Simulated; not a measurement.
# How well the gap of LiMgN (Pnma) can be computed, part 2 of 3

Wanted: the gap of LiMgN (Pnma) by functionals, hybrids and G0W0, carried to the basis limit, with what remains uncertain.

Density functionals, hybrids, G0W0, plane waves, PAW. Known limits of the many-body steps: not at the basis limit; coarse k mesh.

So far. Step 3 (HSE06): The gap stands +1.10 eV against LDA. Step 4 (PBE0): The gap stands +1.80 eV against LDA.

In doubt: masses and optical values from hybrid runs of this build are listed as unsure (step 10), which bears on the screening that GW takes from such a start.

### Step 5. Dielectric tensor

The response to a uniform field gives ε∞, a yardstick for the screening that GW builds on its mesh.

This step: dielectric response by perturbation theory, LDA, plane waves, PAW.

Input file input.yaml:

```yaml
crystal:
  lattice:
    - [7.1586, 0.0, 0.0]
    - [0.0, 3.50691, 0.0]
    - [0.0, 0.0, 5.01424]
  atoms:
    - { symbol: Li, position: [0.0948, 0.25, 0.5281] }
    - { symbol: Li, position: [0.4052, 0.75, 0.0281] }
    - { symbol: Li, position: [0.5948, 0.25, 0.9719] }
    - { symbol: Li, position: [0.9052, 0.75, 0.4719] }
    - { symbol: Mg, position: [0.1442, 0.25, 0.0203] }
    - { symbol: Mg, position: [0.3558, 0.75, 0.5203] }
    - { symbol: Mg, position: [0.6442, 0.25, 0.4797] }
    - { symbol: Mg, position: [0.8558, 0.75, 0.9797] }
    - { symbol: "N", position: [0.3792, 0.25, 0.269] }
    - { symbol: "N", position: [0.1208, 0.75, 0.769] }
    - { symbol: "N", position: [0.8792, 0.25, 0.231] }
    - { symbol: "N", position: [0.6208, 0.75, 0.731] }
kpoints:
  mp_grid: { grid: [4, 6, 4] }
hamiltonian:
  xc: lda
scf:
  occupations: { method: fixed }
dielectric: {}
```

Run with:

```sh
$ dft run input.yaml --threads 3 --pin off --max-ram 92160MiB --backend cuda --events-out ev --progress --plain --runs-dir out --devices 1 --max-vram 13GiB
```

Numbers of over 12 decimals in the logs are rounded to 6 here.

The log of the run:

```text
GPUs: using 1 of 1 available (devices: 1).
[...]
GPU FFT provider: cuFFT
GPU libraries: cuBLAS 13.8.2, cuFFT 12.4.0, cuSOLVER 12.3.4
Crystal: 12 atoms, lattice volume = 125.880 Å³
Basis set: ecut = 420 eV, 2469 PW (Γ), exchange–correlation on 96×48×72 points (8 copies of the dense FFT grid, shifted against one another)
Bands: 48, of which v1, the nominal top of the filled ones, is band 36 counted from 1 (35 counted from 0)
Symmetry: 8 space group operations
k-points: 52 of 96 (irreducible under 1 space group operation, time reversal used)
[...]
GPU buffer pool allocated for 41472 grid points (all kernels)
[...]
SCF iter   1: F=—  HF=-9917.818502 eV  |F-HF|=—  |Δ(HF+E_count)|=         —  Δρ=1.10e-2  dr2=1.35e-1  ethr=1.77e-3  ⟨swp⟩=4.8  Hψ=8664  notcnv=0  defer=502
[...]
SCF iter   8: F=-9917.749884 eV  HF=-9917.749884 eV  |F-HF|=9.09e-12  |Δ(HF+E_count)|=  5.24e-10  Δρ=1.73e-7  dr2=2.81e-11  ethr=1.00e-12  ⟨swp⟩=11.2  Hψ=12172  notcnv=0
SCF 1 converged in 8 iterations: F = -9917.749884 eV  dr2 = 2.81e-11
[...]
the response reads at least the filled bands of the reference SCF and the lowest empty band at each k-point, and that SCF's band table does not vouch for those bands. The notice of the band table in this run's record says why
[...]
Fermi energy:    5.722463 eV
[...]
--- Band table (eV; the first three rows and the last of 52) ---
  k-point 0: bands = [... 32 lower, 5.3751, 5.6402, 5.6424, 5.7225, 8.0695, 8.0942, 11.1679, 11.3582, ... 8 higher]
  k-point 1: bands = [... 32 lower, 5.2017, 5.3575, 5.3969, 5.4864, 8.6516, 8.9568, 11.3409, 11.7761, ... 8 higher]
  k-point 2: bands = [... 32 lower, 5.2936, 5.2936, 5.3687, 5.3687, 9.5791, 9.5791, 11.6992, 11.6992, ... 8 higher]
  k-point 51: bands = [... 32 lower, 4.8452, 4.8452, 4.8452, 4.8452, 11.0301, 11.0301, 11.0301, 11.0301, ... 8 higher]
--- Dielectric response (ions clamped): 3 representative field directions + reference, inside a basis on a mesh of 480 k-points (Σ response iterations 15) ---
  ε∞ (high-frequency dielectric tensor):
        5.191371     0.000000     0.000000
        0.000000     4.935163     0.000000
        0.000000     0.000000     4.980738
  Born effective charges Z* (e; rows j = field, columns β = displacement):
    site 0:
         0.83262    0.00000    0.00444
        -0.00000    0.79366    0.00000
         0.03022    0.00000    0.85723
    site 1:
         0.83262   -0.00000   -0.00444
        -0.00000    0.79366    0.00000
[...]
site 2:
[...]
site 3:
[...]
site 4:
[...]
site 5:
[...]
site 6:
[...]
site 7:
[...]
site 8:
[...]
site 9:
[...]
site 10:
[...]
0.07065    0.00000   -2.48579
    site 11:
        -2.56325    0.00000   -0.15772
        -0.00000   -2.50157    0.00000
        -0.07065    0.00000   -2.48579
  Z* charge neutrality: 1.311e-2 e pre-enforcement
  solved inside a basis spanned on kpoints, on 6×10×8 k-points, its susceptibility summed on 6×12×8: ε∞ is read to err by 2.2e-2, Z* by 1.4e-2 e (field_mesh: kpoints solves on kpoints); Z* is corrected for what the basis lacks
[key lines of the parts left out:]
SCF converged after 8 iterations
Free energy (F): -9917.749884 eV
```

The job ended after 38 s (1 × NVIDIA H100 80GB HBM3 (shared by 6 runs) with 3 threads of AMD EPYC 7R13 (Zen 3), shared host; peak memory 2.5 GiB; 73 s of CPU time).

Numbers from this step:

| Property | Result |
| --- | --- |
| stated error of ε∞ | 0.022 |

One over ε∞ averages 0.20, somewhat under the quarter of exact exchange in PBE0.

High-frequency dielectric tensor:

```
5.19 0.00 0.00
0.00 4.94 0.00
0.00 0.00 4.98
```

### Step 6. G0W0, 2×4×4 mesh, 113 empty bands, screening to 54 eV

Now the one-shot GW correction: screening in the RPA, then the self-energy of the levels asked for.

This step: G0W0 on LDA, plane waves, PAW.

Changes to input.yaml since step 5:

```diff
@@ -19,3 +19,3 @@
 kpoints:
-  mp_grid: { grid: [4, 6, 4] }
+  mp_grid: { grid: [2, 4, 4] }
 hamiltonian:
@@ -24,2 +24,7 @@
   occupations: { method: fixed }
-dielectric: {}
+gw:
+  n_empty_bands: 113
+  ecut_chi: 54
+  qp_bands: [v4, c4]
+  qp_kpoints: band_edges
+  screening: { model: contour_deformation }
```

The log of the run:

```text
GPUs: using 1 of 1 available (devices: 1).
[...]
GPU FFT provider: cuFFT
GPU libraries: cuBLAS 13.8.2, cuFFT 12.4.0, cuSOLVER 12.3.4
Crystal: 12 atoms, lattice volume = 125.880 Å³
Basis set: ecut = 420 eV, 2469 PW (Γ)
Bands: 48, of which v1, the nominal top of the filled ones, is band 36 counted from 1 (35 counted from 0)
Symmetry: 8 space group operations
[...]
k-points: 18 of 32
[...]
0    40     11.3609    -6.6450    -4.1633   -11.8551  0.7581    12.4344    12.4077  root
[...]
15    37      9.4946    -6.0841    -3.6639   -10.5963  0.7868    10.3552    10.3429  root
    15    38      9.4946    -6.0841    -3.6639   -10.5963  0.7868    10.3552    10.3429  root
    15    39      9.4946    -6.0841    -3.6639   -10.5963  0.7868    10.3552    10.3429  root
    15    40      9.4946    -6.0841    -3.6639   -10.5963  0.7868    10.3552    10.3429  root
[key lines of the parts left out:]
SCF converged after 7 iterations
Free energy (F): -9917.724787 eV
Fermi energy:    5.729095 eV
```

It took 18 s on 1 × NVIDIA H100 80GB HBM3 (shared by 6 runs) with 3 threads; peak memory 1.2 GiB; 23 s of CPU time.

This step gave:

```yaml
bands_summed: 149
rpa_eps_infinity_on_this_mesh_eigenvalues: 4.934, 5.149, 5.481
plane_waves_in_the_screening_matrix: 111
g0w0_gap_on_the_mesh: 3.070 eV
k_of_the_valence_top: 0, 0, 0
k_of_the_conduction_bottom: 0, 0, 0
starting_gap_on_the_mesh: 2.341 eV
least_direct_g0w0_gap_on_the_computed_points: 3.070 eV
```

The gap on the mesh goes from 2.34 eV to 3.07 eV, a correction of +0.73 eV. Between the two edge states, bare exchange in place of the xc potential would open the gap by 7.81 eV, and correlation takes back 7.08 eV.

### Step 7. G0W0, 2×4×4 mesh, 320 empty bands, screening to 108 eV

Bands and screening cutoff are moved together, since each hides the error of the other.

Changes to input.yaml since step 6:

```diff
@@ -25,4 +25,4 @@
 gw:
-  n_empty_bands: 113
-  ecut_chi: 54
+  n_empty_bands: 320
+  ecut_chi: 108
   qp_bands: [v4, c4]
```

The log of the run:

```text
GPUs: using 1 of 1 available (devices: 1).
[...]
GPU FFT provider: cuFFT
GPU libraries: cuBLAS 13.8.2, cuFFT 12.4.0, cuSOLVER 12.3.4
Crystal: 12 atoms, lattice volume = 125.880 Å³
Basis set: ecut = 420 eV, 2469 PW (Γ)
Bands: 48, of which v1, the nominal top of the filled ones, is band 36 counted from 1 (35 counted from 0)
Symmetry: 8 space group operations
[...]
k-points: 18 of 32
[...]
0    40     11.3609    -6.6450    -4.4209   -11.8551  0.7567    12.1640    12.1500  root
[...]
15    37      9.4946    -6.0841    -3.8585   -10.5963  0.7858    10.1551    10.1483  root
    15    38      9.4946    -6.0841    -3.8585   -10.5963  0.7858    10.1551    10.1483  root
    15    39      9.4946    -6.0841    -3.8585   -10.5963  0.7858    10.1551    10.1483  root
    15    40      9.4946    -6.0841    -3.8585   -10.5963  0.7858    10.1551    10.1483  root
[key lines of the parts left out:]
SCF converged after 7 iterations
Free energy (F): -9917.724787 eV
Fermi energy:    5.729095 eV
```

Run time: 21 s. Hardware: 1 × NVIDIA H100 80GB HBM3 (shared by 6 runs) with 3 threads; peak memory 1.6 GiB; 40 s of CPU time.

This step gave:

```
bands summed                                 : 356
RPA ε∞ on this mesh (eigenvalues)            : 4.858, 5.064, 5.393
plane waves in the screening matrix          : 313
G0W0 gap on the mesh                         : 3.346 eV
k of the valence top                         : 0, 0, 0
k of the conduction bottom                   : 0, 0, 0
starting gap on the mesh                     : 2.341 eV
least direct G0W0 gap on the computed points : 3.346 eV
```

Against the run with 2×4×4 mesh, 113 empty bands, screening to 54 eV, the gap moves by +0.28 eV.

### Step 8. G0W0, 2×4×4 mesh, 690 empty bands, screening to 180 eV

Changes to input.yaml since step 7:

```diff
@@ -25,4 +25,4 @@
 gw:
-  n_empty_bands: 320
-  ecut_chi: 108
+  n_empty_bands: 690
+  ecut_chi: 180.0
   qp_bands: [v4, c4]
```

The log of the run:

```text
GPUs: using 1 of 1 available (devices: 1).
[...]
GPU FFT provider: cuFFT
GPU libraries: cuBLAS 13.8.2, cuFFT 12.4.0, cuSOLVER 12.3.4
Crystal: 12 atoms, lattice volume = 125.880 Å³
Basis set: ecut = 420 eV, 2469 PW (Γ)
Bands: 48, of which v1, the nominal top of the filled ones, is band 36 counted from 1 (35 counted from 0)
Symmetry: 8 space group operations
[...]
k-points: 18 of 32
[...]
GPU buffer pool allocated for 41472 grid points (all kernels)
[...]
SCF iter   1: F=—  HF=-9917.791338 eV  |F-HF|=—  |Δ(HF+E_count)|=         —  Δρ=1.08e-2  dr2=1.25e-1  ethr=1.77e-3  ⟨swp⟩=4.7  Hψ=2914  notcnv=0  defer=162
[...]
SCF iter   7: F=-9917.724787 eV  HF=-9917.724787 eV  |F-HF|=2.29e-10  |Δ(HF+E_count)|=   2.40e-8  Δρ=1.58e-6  dr2=3.33e-9  ethr=1.39e-10  ⟨swp⟩=11.1  Hψ=3691  notcnv=0
SCF 1 converged in 7 iterations: F = -9917.724787 eV  dr2 = 3.33e-9
[...]
G₀W₀ screening: q 1/18
[... further progress lines ...]
SCF converged after 7 iterations
Free energy (F): -9917.724787 eV
[...]
Internal energy: -9917.724787 eV  (E = F + TS)
E sigma→0 (E₀):  -9917.724787 eV
Fermi energy:    5.729095 eV
[...]
--- Band table (eV; the first three rows and the last of 18) ---
  k-point 0: bands = [... 32 lower, 5.3813, 5.6470, 5.6475, 5.7291, 8.0697, 8.0962, 11.1716, 11.3609, ... 8 higher]
  k-point 1: bands = [... 32 lower, 5.2078, 5.3637, 5.4035, 5.4928, 8.6522, 8.9595, 11.3440, 11.7789, ... 8 higher]
  k-point 2: bands = [... 32 lower, 5.2998, 5.2998, 5.3741, 5.3741, 9.5812, 9.5812, 11.7009, 11.7009, ... 8 higher]
  k-point 17: bands = [... 32 lower, 4.8504, 4.8504, 4.8504, 4.8504, 11.0319, 11.0319, 11.0319, 11.0319, ... 8 higher]
[...]
0    33      5.3813   -20.1892     2.9954   -16.4609  0.7322     4.6377     4.6484  root
     0    34      5.6470   -20.1993     2.7921   -16.7185  0.7342     4.9495     4.9583  root
     0    35      5.6475   -20.1224     2.7771   -16.6557  0.7348     4.9492     4.9580  root
     0    36      5.7291   -20.3281     2.8730   -16.7488  0.7346     5.0135     5.0228  root
     0    37      8.0697    -5.0210    -3.7291    -9.2497  0.8007     8.5726     8.5694  root
     0    38      8.0962    -8.5142    -3.5923   -12.6176  0.7850     8.6105     8.6073  root
     0    39     11.1716    -8.1550    -4.5654   -13.4492  0.7459    11.9128    11.9003  root
     0    40     11.3609    -6.6450    -4.5515   -11.8551  0.7554    12.0295    12.0194  root
     1    33      5.2078   -20.0359     3.0432   -16.2559  0.7308     4.4599     4.4711  root
     1    34      5.3637   -20.1908     3.0060   -16.4515  0.7320     4.6196     4.6305  root
     1    35      5.4035   -19.9710     2.8569   -16.4051  0.7330     4.6847     4.6945  root
     1    36      5.4928   -20.1027     2.9308   -16.4485  0.7334     4.7592     4.7695  root
     1    37      8.6522    -5.5540    -3.8243    -9.9127  0.7935     9.1906     9.1866  root
     1    38      8.9595    -9.3367    -3.6428   -13.5526  0.7735     9.5370     9.5325  root
     1    39     11.3440    -7.8287    -4.6334   -13.2061  0.7510    12.1007    12.0880  root
     1    40     11.7789    -6.8166    -4.7187   -12.2124  0.7490    12.4667    12.4560  root
     2    33      5.2998   -20.1451     3.0273   -16.3830  0.7313     4.5541     4.5651  root
     2    34      5.2998   -20.1451     3.0273   -16.3830  0.7313     4.5541     4.5651  root
     2    35      5.3741   -19.8852     2.8724   -16.2954  0.7328     4.6467     4.6568  root
     2    36      5.3741   -19.8852     2.8724   -16.2954  0.7328     4.6467     4.6568  root
     2    37      9.5812    -7.7502    -3.9529   -12.3199  0.7731    10.2042    10.1980  root
     2    38      9.5812    -7.7502    -3.9529   -12.3199  0.7731    10.2042    10.1980  root
     2    39     11.7009    -7.3097    -4.6560   -12.7459  0.7724    12.4932    12.4812  root
     2    40     11.7009    -7.3097    -4.6560   -12.7459  0.7724    12.4932    12.4812  root
[...]
15    33      4.5559   -18.9091     3.0032   -15.1368  0.7281     3.7732     3.7869  root
    15    34      4.5559   -18.9091     3.0032   -15.1368  0.7281     3.7732     3.7869  root
    15    35      4.5559   -18.9091     3.0032   -15.1368  0.7281     3.7732     3.7869  root
    15    36      4.5559   -18.9091     3.0032   -15.1368  0.7281     3.7732     3.7869  root
    15    37      9.4946    -6.0841    -3.9445   -10.5963  0.7851    10.0672    10.0623  root
    15    38      9.4946    -6.0841    -3.9445   -10.5963  0.7851    10.0672    10.0623  root
    15    39      9.4946    -6.0841    -3.9445   -10.5963  0.7851    10.0672    10.0623  root
    15    40      9.4946    -6.0841    -3.9445   -10.5963  0.7851    10.0672    10.0623  root
```

It took 75 s on 1 × NVIDIA H100 80GB HBM3 (shared by 6 runs) with 3 threads; peak memory 2.9 GiB.

Numbers from this step:

```
bands summed                                 : 726
RPA ε∞ on this mesh (eigenvalues)            : 4.832, 5.037, 5.364
plane waves in the screening matrix          : 699
q-points in the mesh                         : 32
G0W0 gap on the mesh                         : 3.547 eV
k of the valence top                         : 0, 0, 0
k of the conduction bottom                   : 0, 0, 0
starting gap on the mesh                     : 2.341 eV
Z at the valence top                         : 0.7346
Z at the conduction bottom                   : 0.8007
least direct G0W0 gap on the computed points : 3.547 eV
```

Against the run with 2×4×4 mesh, 320 empty bands, screening to 108 eV, the gap moves by +0.20 eV.

Limits: finite bands, cutoff and mesh; coarse k mesh. v1 is the top filled band, c1 the lowest empty one. The levels before and after the correction (eV, zero at the valence-band top of each column):

|  | conduction bottom | valence top |
| --- | --- | --- |
| Kohn-Sham | 2.34 | 0.00 |
| G0W0 | 3.55 | 0.00 |

|  | level | occupation | energy (eV) |
| --- | --- | --- | --- |
| Kohn-Sham | Γ v4 | 2 | -0.348 |
| Kohn-Sham | Γ v3-v2 | 2 | -0.082 |
| Kohn-Sham | Γ v1 | 2 | 0.000 |
| Kohn-Sham | Γ c1 | 0 | 2.341 |
| Kohn-Sham | Γ c2 | 0 | 2.367 |
| Kohn-Sham | Γ c3 | 0 | 5.442 |
| Kohn-Sham | Γ c4 | 0 | 5.632 |
| G0W0 | Γ v4 | 2 | -0.374 |
| G0W0 | Γ v3-v2 | 2 | -0.064 |
| G0W0 | Γ v1 | 2 | 0.000 |
| G0W0 | Γ c1 | 0 | 3.547 |
| G0W0 | Γ c2 | 0 | 3.584 |
| G0W0 | Γ c3 | 0 | 6.877 |
| G0W0 | Γ c4 | 0 | 6.997 |

How the two edges are built up, in eV (the quasiparticle level is the starting level plus Σx plus Σc less Vxc):

| run | edge | start | Σx | Σc | Vxc | Z | QP |
| --- | --- | --- | --- | --- | --- | --- | --- |
| 149 bands | valence top | 5.73 | -20.33 | 3.53 | -16.75 | 0.74 | 5.68 |
| 149 bands | conduction bottom | 8.07 | -5.02 | -3.55 | -9.25 | 0.80 | 8.75 |
| 356 bands | valence top | 5.73 | -20.33 | 3.12 | -16.75 | 0.74 | 5.27 |
| 356 bands | conduction bottom | 8.07 | -5.02 | -3.69 | -9.25 | 0.80 | 8.61 |
| 726 bands | valence top | 5.73 | -20.33 | 2.87 | -16.75 | 0.73 | 5.02 |
| 726 bands | conduction bottom | 8.07 | -5.02 | -3.73 | -9.25 | 0.80 | 8.57 |

### Step 9. G0W0@LDA, 2×4×2 mesh, 320 empty bands, screening to 108 eV

A second mesh at equal bands and cutoff isolates the sampling error. Bands and cutoff differ from the step before, so it is read against an earlier run that matches them.

Changes to input.yaml since step 8:

```diff
@@ -19,3 +19,3 @@
 kpoints:
-  mp_grid: { grid: [2, 4, 4] }
+  mp_grid: { grid: [2, 4, 2] }
 hamiltonian:
@@ -25,4 +25,4 @@
 gw:
-  n_empty_bands: 690
-  ecut_chi: 180.0
+  n_empty_bands: 320
+  ecut_chi: 108
   qp_bands: [v4, c4]
```

The log of the run:

```text
GPUs: using 1 of 1 available (devices: 1).
[...]
GPU FFT provider: cuFFT
GPU libraries: cuBLAS 13.8.2, cuFFT 12.4.0, cuSOLVER 12.3.4
Crystal: 12 atoms, lattice volume = 125.880 Å³
Basis set: ecut = 420 eV, 2469 PW (Γ)
Bands: 48, of which v1, the nominal top of the filled ones, is band 36 counted from 1 (35 counted from 0)
Symmetry: 8 space group operations
[...]
k-points: 12 of 16
[...]
0    40     11.3614    -6.5985    -4.4974   -11.8538  0.7479    12.1332    12.1194  root
[...]
11    37     11.0327    -6.3549    -4.3040   -11.3918  0.7613    11.7792    11.7656  root
    11    38     11.0327    -6.3549    -4.3040   -11.3918  0.7613    11.7792    11.7656  root
    11    39     11.0327    -6.3549    -4.3040   -11.3918  0.7613    11.7792    11.7656  root
    11    40     11.0327    -6.3549    -4.3040   -11.3918  0.7613    11.7792    11.7656  root
[key lines of the parts left out:]
SCF converged after 7 iterations
Free energy (F): -9917.719906 eV
Fermi energy:    5.728857 eV
```

Wall time 14 s (1 × NVIDIA H100 80GB HBM3 (shared by 6 runs) with 3 threads); peak memory 1.4 GiB; 14 s of CPU time.

Numbers from this step:

```
bands summed                                 : 356
RPA ε∞ on this mesh (eigenvalues)            : 5.173, 5.306, 5.670
plane waves in the screening matrix          : 313
G0W0 gap on the mesh                         : 3.302 eV
k of the valence top                         : 0, 0, 0
k of the conduction bottom                   : 0, 0, 0
starting gap on the mesh                     : 2.341 eV
least direct G0W0 gap on the computed points : 3.302 eV
```

Against the run with 2×4×4 mesh, 320 empty bands, screening to 108 eV, the gap moves by −0.04 eV.

### Step 10. G0W0@HSE06, 2×4×4 mesh, 690 empty bands, screening to 180 eV

The same correction from a different start measures what one shot leaves open. Bands and cutoff differ from the step before, so it is read against an earlier run that matches them.

This step: G0W0 on HSE06, plane waves, PAW.

Changes to input.yaml since step 9:

```diff
@@ -19,5 +19,5 @@
 kpoints:
-  mp_grid: { grid: [2, 4, 2] }
+  mp_grid: { grid: [2, 4, 4] }
 hamiltonian:
-  xc: lda
+  xc: hse06
 scf:
@@ -25,4 +25,4 @@
 gw:
-  n_empty_bands: 320
-  ecut_chi: 108
+  n_empty_bands: 690
+  ecut_chi: 180.0
   qp_bands: [v4, c4]
```

The log of the run:

```text
GPUs: using 1 of 1 available (devices: 1).
[...]
GPU FFT provider: cuFFT
GPU libraries: cuBLAS 13.8.2, cuFFT 12.4.0, cuSOLVER 12.3.4
Crystal: 12 atoms, lattice volume = 125.880 Å³
Basis set: ecut = 420 eV, 2469 PW (Γ)
Bands: 48, of which v1, the nominal top of the filled ones, is band 36 counted from 1 (35 counted from 0)
Symmetry: 8 space group operations
[...]
k-points: 18 of 32
[...]
0    39     12.0304    -7.5440    -4.1838   -12.0561  0.7850    12.3601    12.3587  root
     0    40     12.1823    -6.1549    -4.1709   -10.5880  0.7934    12.4455    12.4445  root
[...]
15    37     10.1532    -5.6116    -3.7017    -9.5672  0.8169    10.4077    10.4070  root
    15    38     10.1532    -5.6116    -3.7017    -9.5672  0.8169    10.4077    10.4070  root
    15    39     10.1532    -5.6116    -3.7017    -9.5672  0.8169    10.4077    10.4070  root
    15    40     10.1532    -5.6116    -3.7017    -9.5672  0.8169    10.4077    10.4070  root
[key lines of the parts left out:]
Free energy (F): -10058.588739 eV
Fermi energy:    5.196575 eV
```

It took 2.3 min on 1 × NVIDIA H100 80GB HBM3 (shared by 6 runs) with 3 threads; peak memory 3.1 GiB; 2.6 min of CPU time.

This step gave:

```
bands summed                                 : 726
RPA ε∞ on this mesh (eigenvalues)            : 3.811, 3.904, 4.106
plane waves in the screening matrix          : 699
G0W0 gap on the mesh                         : 4.081 eV
k of the valence top                         : 0, 0, 0
k of the conduction bottom                   : 0, 0, 0
starting gap on the mesh                     : 3.450 eV
least direct G0W0 gap on the computed points : 4.081 eV
```

Against the run with 2×4×4 mesh, 690 empty bands, screening to 180 eV on LDA, the gap moves by +0.53 eV, while the start moved by +1.11 eV.

(Continued in part 3 of 3.)

[Paths, hosts, dates, memory and timing lines, banners, echoed tables and standing remarks are left out of the program output.]

[Logs are printed without paths, hosts, clocks, repeated set-up lines and the standing remarks that a program may print on its own settings, such as how far it seeks lower states.]

[Runs of the session that timed out or met a known fault of the program may be left out.]

[Cells called generated may have been cut or substituted from an entry of the Crystallography Open Database or the Materials Project.]

[Hosts, paths, dates, database ids (printed as entryN), source tags and the programs' standing remarks are cut or masked in the printed files.]
